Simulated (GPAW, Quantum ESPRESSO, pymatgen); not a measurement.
**Beryllium: is the PBE cell converged?**

The experiment: a structure determination of Beryllium (Acta Crystallographica, Section B 40 169 1984; from the Crystallography Open Database) gives coordinates of symmetry P6_3/mmc and, in the standard setting, a = 2.2853 Å, c = 3.5842 Å; the temperature isn't stated. Of 2 other database entries left by a screen for date, conditions and known doubts (one for each paper, copies merged, outliers from papers on other subjects dropped), 2 agree within 0.3 % on the edges; their volumes differ by +0.1 to +0.1 %. The database also has entries of this formula in P2_12_12, which weren't examined. The calculations give a static lattice, without the thermal and zero-point expansion that the measured cell holds, so a cell somewhat smaller than measured can be the better one. The base settings aren't converged: a higher cutoff moves the PBE volume by +0.4 %. The base settings aren't converged: a denser mesh moves the PBE edges by up to 0.24 %. Before PBE is judged against this, how far do numerical settings and the program move its result?

Program: Quantum ESPRESSO 7.5. Level of theory: plane-wave DFT, scalar-relativistic, without spin-orbit coupling; levels PBE, program as each step says. Results are calculated unless marked as measured.

This is a report of a sequence of runs, with most program output left out.

### Step 1. The structure

The structure is hexagonal, space group P6_3/mmc (No. 194). Conventional cell: a = 2.285 Å, b = 2.285 Å, c = 3.584 Å, α = 90.00°, β = 90.00°, γ = 120.00°. Nearest to Be lie 12 Be at 2.23 to 2.29 Å.

As a file:

```cif
data_structure
_symmetry_space_group_name_H-M 'P 1'
_symmetry_Int_Tables_number 1
_cell_length_a 2.2853
_cell_length_b 2.2853
_cell_length_c 3.5842
_cell_angle_alpha 90.000
_cell_angle_beta 90.000
_cell_angle_gamma 120.000
_cell_volume 16.21
loop_
_atom_site_label
_atom_site_type_symbol
_atom_site_fract_x
_atom_site_fract_y
_atom_site_fract_z
_atom_site_occupancy
Be1 Be 0.33333 0.66667 0.25000 1
Be2 Be 0.66667 0.33333 0.75000 1
```

### Step 2. PBE, the base run (Quantum ESPRESSO, GBRV 1.5 ultrasoft)

The work starts with PBE at the base settings of this series. The cutoff is 544 eV.

The input, pw.in:

```
&control
  calculation = 'vc-relax'
  pseudo_dir = './'
  outdir = './tmp'
  disk_io = 'none'
  tstress = .true.
  tprnfor = .true.
  forc_conv_thr = 3.89e-04
  etot_conv_thr = 1.0e-4
  nstep = 60
/
&system
  ibrav = 0
  nat = 2
  ntyp = 1
  ecutwfc = 40
  ecutrho = 240
  occupations = 'smearing'
  smearing = 'fd'
  degauss = 0.00367
/
&electrons
  conv_thr = 1.0e-08
  mixing_beta = 0.4
  electron_maxstep = 120
/
&ions
/
&cell
  press_conv_thr = 0.15
/
ATOMIC_SPECIES
  Be 9.012 be_pbe_v1.4.uspp.F.UPF
CELL_PARAMETERS angstrom
  2.28530000 0.00000000 0.00000000
  -1.14265000 1.97912786 0.00000000
  0.00000000 0.00000000 3.58420000
ATOMIC_POSITIONS crystal
  Be 0.33333333 0.66666667 0.25000000
  Be 0.66666667 0.33333333 0.75000000
K_POINTS automatic
  16 16 9 0 0 0
```

Launch:

```console
$ OMP_NUM_THREADS=1 mpirun -n 4 pw.x -nk 4 -in pw.in > pw.x.log
```

Run time: 8.2 s. Hardware: 4 MPI ranks of Arm Neoverse V1, shared host; peak memory 0.2 GiB; 32 s of CPU time.

Relaxation path:

| step | energy less that of the first step (eV) | largest force (eV/Å) | volume (Å³) |
| --- | --- | --- | --- |
| 1 | 0.0000 | 0.0000 | 16.21 |
| 2 | -0.0031 | 0.0000 | 15.97 |
| 3 | -0.0036 | 0.0000 | 15.83 |
| 4 | -0.0036 | 0.0000 | 15.83 |
| 5 | -0.0036 | 0.0000 | 15.83 |
| 6 | -0.0023 | 0.0000 | 15.83 |

| conventional cell, symmetrised | before | after | change |
| --- | --- | --- | --- |
| a (Å) | 2.285 | 2.266 | -0.8 % |
| b (Å) | 2.285 | 2.266 | -0.8 % |
| c (Å) | 3.584 | 3.559 | -0.7 % |
| volume (Å³/atom) | 8.11 | 7.92 | -2.3 % |

Final coordinates:

```
CELL_PARAMETERS angstrom
2.26625 0.00000 0.00000
-1.13312 1.96263 0.00000
0.00000 0.00000 3.55915
ATOMIC_POSITIONS crystal
Be 0.33333 0.66667 0.25000
Be 0.66667 0.33333 0.75000
```

Quantum ESPRESSO ends a cell relaxation with one calculation on a basis chosen anew, whose energy isn't comparable with those of the walk. The program keeps the symmetry of the start, so no distortion to lower symmetry was tested.

Conventional cell: a = 2.2662 Å (-0.83 %), c = 3.5591 Å (-0.70 %); volume 7.915 Å³ an atom.

PBE: volume error -2.3 %.

### Step 3. PBE, cutoff 735 eV

This run takes the base input with another plane-wave cutoff, for wavefunctions and density alike. Stress converges more slowly with the basis than energy does, so cells feel a low cutoff first.

pw.in: that of step 2 with these lines changed.

```diff
@@ -15,4 +15,4 @@
   ntyp = 1
-  ecutwfc = 40
-  ecutrho = 240
+  ecutwfc = 54
+  ecutrho = 324
   occupations = 'smearing'
```

It took 12 s on 4 MPI ranks; peak memory 0.22 GiB; 47 s of CPU time.

Conventional cell: a = 2.2693 Å (-0.70 %), c = 3.5631 Å (-0.59 %); volume 7.945 Å³ an atom.

PBE, cutoff 735 eV: volume error -2.0 %, against -2.3 % for PBE; the edges move by 0.13 % at most.

### Step 4. PBE, k-mesh 12×12×7

This run takes the base input with another k-mesh, to see whether the cell has converged in Brillouin-zone sampling.

pw.in: that of step 3 with these lines changed.

```diff
@@ -15,4 +15,4 @@
   ntyp = 1
-  ecutwfc = 54
-  ecutrho = 324
+  ecutwfc = 40
+  ecutrho = 240
   occupations = 'smearing'
@@ -41,2 +41,2 @@
 K_POINTS automatic
-  16 16 9 0 0 0
+  12 12 7 0 0 0
```

Elapsed: 5.1 s, on 4 MPI ranks; peak memory 0.2 GiB.

Conventional cell: a = 2.2635 Å (-0.95 %), c = 3.5647 Å (-0.54 %); volume 7.908 Å³ an atom.

PBE, k-mesh 12×12×7: volume error -2.4 %, against -2.3 % for PBE; the edges move by 0.16 % at most.

### Step 5. PBE, cutoff 408 eV

pw.in: that of step 4 with these lines changed.

```diff
@@ -15,4 +15,4 @@
   ntyp = 1
-  ecutwfc = 40
-  ecutrho = 240
+  ecutwfc = 30
+  ecutrho = 180
   occupations = 'smearing'
@@ -41,2 +41,2 @@
 K_POINTS automatic
-  12 12 7 0 0 0
+  16 16 9 0 0 0
```

Elapsed: 4.2 s, on 4 MPI ranks; peak memory 0.19 GiB; 16 s of CPU time.

Conventional cell: a = 2.2196 Å (-2.88 %), c = 3.4931 Å (-2.54 %); volume 7.452 Å³ an atom.

The last calculation, on a fresh basis, leaves -5.57 GPa. So large a residue means that the walk and the final basis disagree, and the cell can't be trusted at this setting.

PBE, cutoff 408 eV: volume error -8.1 %, against -2.3 % for PBE; the edges move by 2.06 % at most.

It is left out of the comparison.

### Step 6. PBE, k-mesh 21×21×12

pw.in: that of step 5 with these lines changed.

```diff
@@ -15,4 +15,4 @@
   ntyp = 1
-  ecutwfc = 30
-  ecutrho = 180
+  ecutwfc = 40
+  ecutrho = 240
   occupations = 'smearing'
@@ -41,2 +41,2 @@
 K_POINTS automatic
-  16 16 9 0 0 0
+  21 21 12 0 0 0
```

Elapsed: 18 s, on 4 MPI ranks; peak memory 0.21 GiB.

Conventional cell: a = 2.2631 Å (-0.97 %), c = 3.5677 Å (-0.46 %); volume 7.912 Å³ an atom.

PBE, k-mesh 21×21×12: volume error -2.4 %, against -2.3 % for PBE; the edges move by 0.24 % at most.

### Step 7. PBE (GPAW)

Another program, GPAW, with other potentials tests how much of the PBE result belongs to the implementation.

The input, run.py:

```python
from ase import Atoms
from ase.constraints import FixSymmetry
from ase.filters import FrechetCellFilter
from ase.optimize import BFGS
from ase.parallel import parprint
from gpaw import GPAW, PW, FermiDirac

atoms = Atoms(["Be", "Be"],
              cell=[[2.2853, 0.0, 0.0], [-1.14265, 1.97912786, 0.0], [0.0, 0.0, 3.5842]],
              scaled_positions=[[0.33333333, 0.66666667, 0.25], [0.66666667, 0.33333333, 0.75]],
              pbc=True)
atoms.calc = GPAW(mode=PW(700), xc="PBE", kpts={"size": (16, 16, 9), "gamma": True},
                  occupations=FermiDirac(0.05), convergence={"density": 1e-6}, maxiter=150, txt="gpaw.txt")
atoms.set_constraint(FixSymmetry(atoms))
opt = BFGS(FrechetCellFilter(atoms), trajectory="relax.traj")
done = opt.run(fmax=0.01, steps=60)
parprint("converged:", done)
parprint("cell:", atoms.cell.cellpar().round(5))
parprint("pressure (GPa): %.3f" % (-atoms.get_stress()[:3].mean() * 160.21766))
```

Launch:

```console
$ OMP_NUM_THREADS=1 mpirun -n 4 gpaw python run.py > run.log
```

Conventional cell: a = 2.2760 Å (-0.41 %), c = 3.5710 Å (-0.37 %); volume 8.010 Å³ an atom.

PBE (GPAW): volume error -1.2 %, against -2.3 % for PBE; the edges move by 0.43 % at most; the base run's own cutoff isn't converged, which accounts for part at most of it.

### Step 8. PBE (QE, PseudoDojo)

Quantum ESPRESSO runs PBE again with another set of potentials, PseudoDojo 0.4.1 norm-conserving, and a cutoff of 1143 eV that wasn't tested.

pw.in: that of step 6 with these lines changed.

```diff
@@ -15,4 +15,4 @@
   ntyp = 1
-  ecutwfc = 40
-  ecutrho = 240
+  ecutwfc = 84
+  ecutrho = 336
   occupations = 'smearing'
@@ -32,3 +32,3 @@
 ATOMIC_SPECIES
-  Be 9.012 be_pbe_v1.4.uspp.F.UPF
+  Be 9.012 Be.upf
 CELL_PARAMETERS angstrom
@@ -41,2 +41,2 @@
 K_POINTS automatic
-  21 21 12 0 0 0
+  16 16 9 0 0 0
```

Launch:

```console
$ OMP_NUM_THREADS=1 mpirun -n 4 pw.x -nk 4 -in pw.in > pw.x.log
```

Elapsed: 14 s, on 4 MPI ranks; peak memory 0.21 GiB.

Conventional cell: a = 2.2705 Å (-0.65 %), c = 3.5652 Å (-0.53 %); volume 7.958 Å³ an atom.

PBE (QE, PseudoDojo): volume error -1.8 %, against -2.3 % for PBE; the edges move by 0.19 % at most.

### Step 9. PBE, cutoff 160 eV

The next run changes the settings shown in the input.

pw.in: that of step 8 with these lines changed.

```diff
@@ -9,3 +9,3 @@
   etot_conv_thr = 1.0e-4
-  nstep = 60
+  nstep = 30
 /
@@ -15,4 +15,4 @@
   ntyp = 1
-  ecutwfc = 84
-  ecutrho = 336
+  ecutwfc = 11.8
+  ecutrho = 70.8
   occupations = 'smearing'
@@ -32,3 +32,3 @@
 ATOMIC_SPECIES
-  Be 9.012 Be.upf
+  Be 9.012 be_pbe_v1.4.uspp.F.UPF
 CELL_PARAMETERS angstrom
```

Run time: 2.5 s. Hardware: 4 MPI ranks; peak memory 0.17 GiB.

The fault put into the input: cutoff far too low (ecut = 160).

An incomplete basis adds a spurious (Pulay) stress, which drives the cell away from its true size. The cure is the recommended cutoff or more.

### Step 10. All runs together

| run | Δa (%) | Δc (%) | c/a | ΔV (%) | wall time |
| --- | --- | --- | --- | --- | --- |
| PBE | -0.83 | -0.70 | 1.5705 | -2.3 | 8.2 s |
| PBE, cutoff 735 eV | -0.70 | -0.59 | 1.5702 | -2.0 | 12 s |
| PBE, k-mesh 12×12×7 | -0.95 | -0.54 | 1.5749 | -2.4 | 5.1 s |
| PBE, k-mesh 21×21×12 | -0.97 | -0.46 | 1.5765 | -2.4 | 18 s |
| PBE (GPAW) | -0.41 | -0.37 | 1.5690 | -1.2 | – |
| PBE (QE, PseudoDojo) | -0.65 | -0.53 | 1.5702 | -1.8 | 14 s |

The measured c/a is 1.5684. Quantum ESPRESSO times are on 4 MPI ranks of Arm Neoverse V1, shared host.

### Step 11. Results

- measured volume: 8.105 Å³ an atom
- PBE, base settings: 7.915 Å³ an atom (-2.3 %)
- range over the runs of the table: -2.4 to -1.2 %

Among the runs of the table, settings and programs move the PBE volume by 1.2 points at most (PBE (GPAW)) and single edges by 0.43 %, against a volume error of -2.3 % in the base run. A denser mesh and a higher cutoff move no edge by more than 0.24 %, so the base run isn't converged beyond that, and a plateau wasn't shown. Across programs and their potentials the volume differs by +1.2 points (PBE (GPAW)) and +0.5 points (PBE (QE, PseudoDojo)); against the run at the higher cutoff the differences are +0.8 and +0.2 points. For PBE (GPAW), the base run's own cutoff isn't converged, which accounts for part at most of it. Thermal and zero-point motion add to the measured volume, from a few tenths of a percent in stiff or open networks to a few percent in soft salts, soft metals and crystals of the lightest elements. A static lattice lacks it, so the fair target lies below the measured volume, by an amount that wasn't calculated. The series held 11 more runs that this account leaves out, of which 1 used unsound settings on purpose. Their results may lie outside the ranges given here.

[Logs are printed without paths, hosts, clocks, repeated set-up lines and the standing remarks that a program may print on its own settings, such as how far it seeks lower states.]

[Hosts, paths, dates, database ids (printed as entryN), source tags and the programs' standing remarks are cut or masked in the printed files.]

[Quantum ESPRESSO's closing line is left out.]
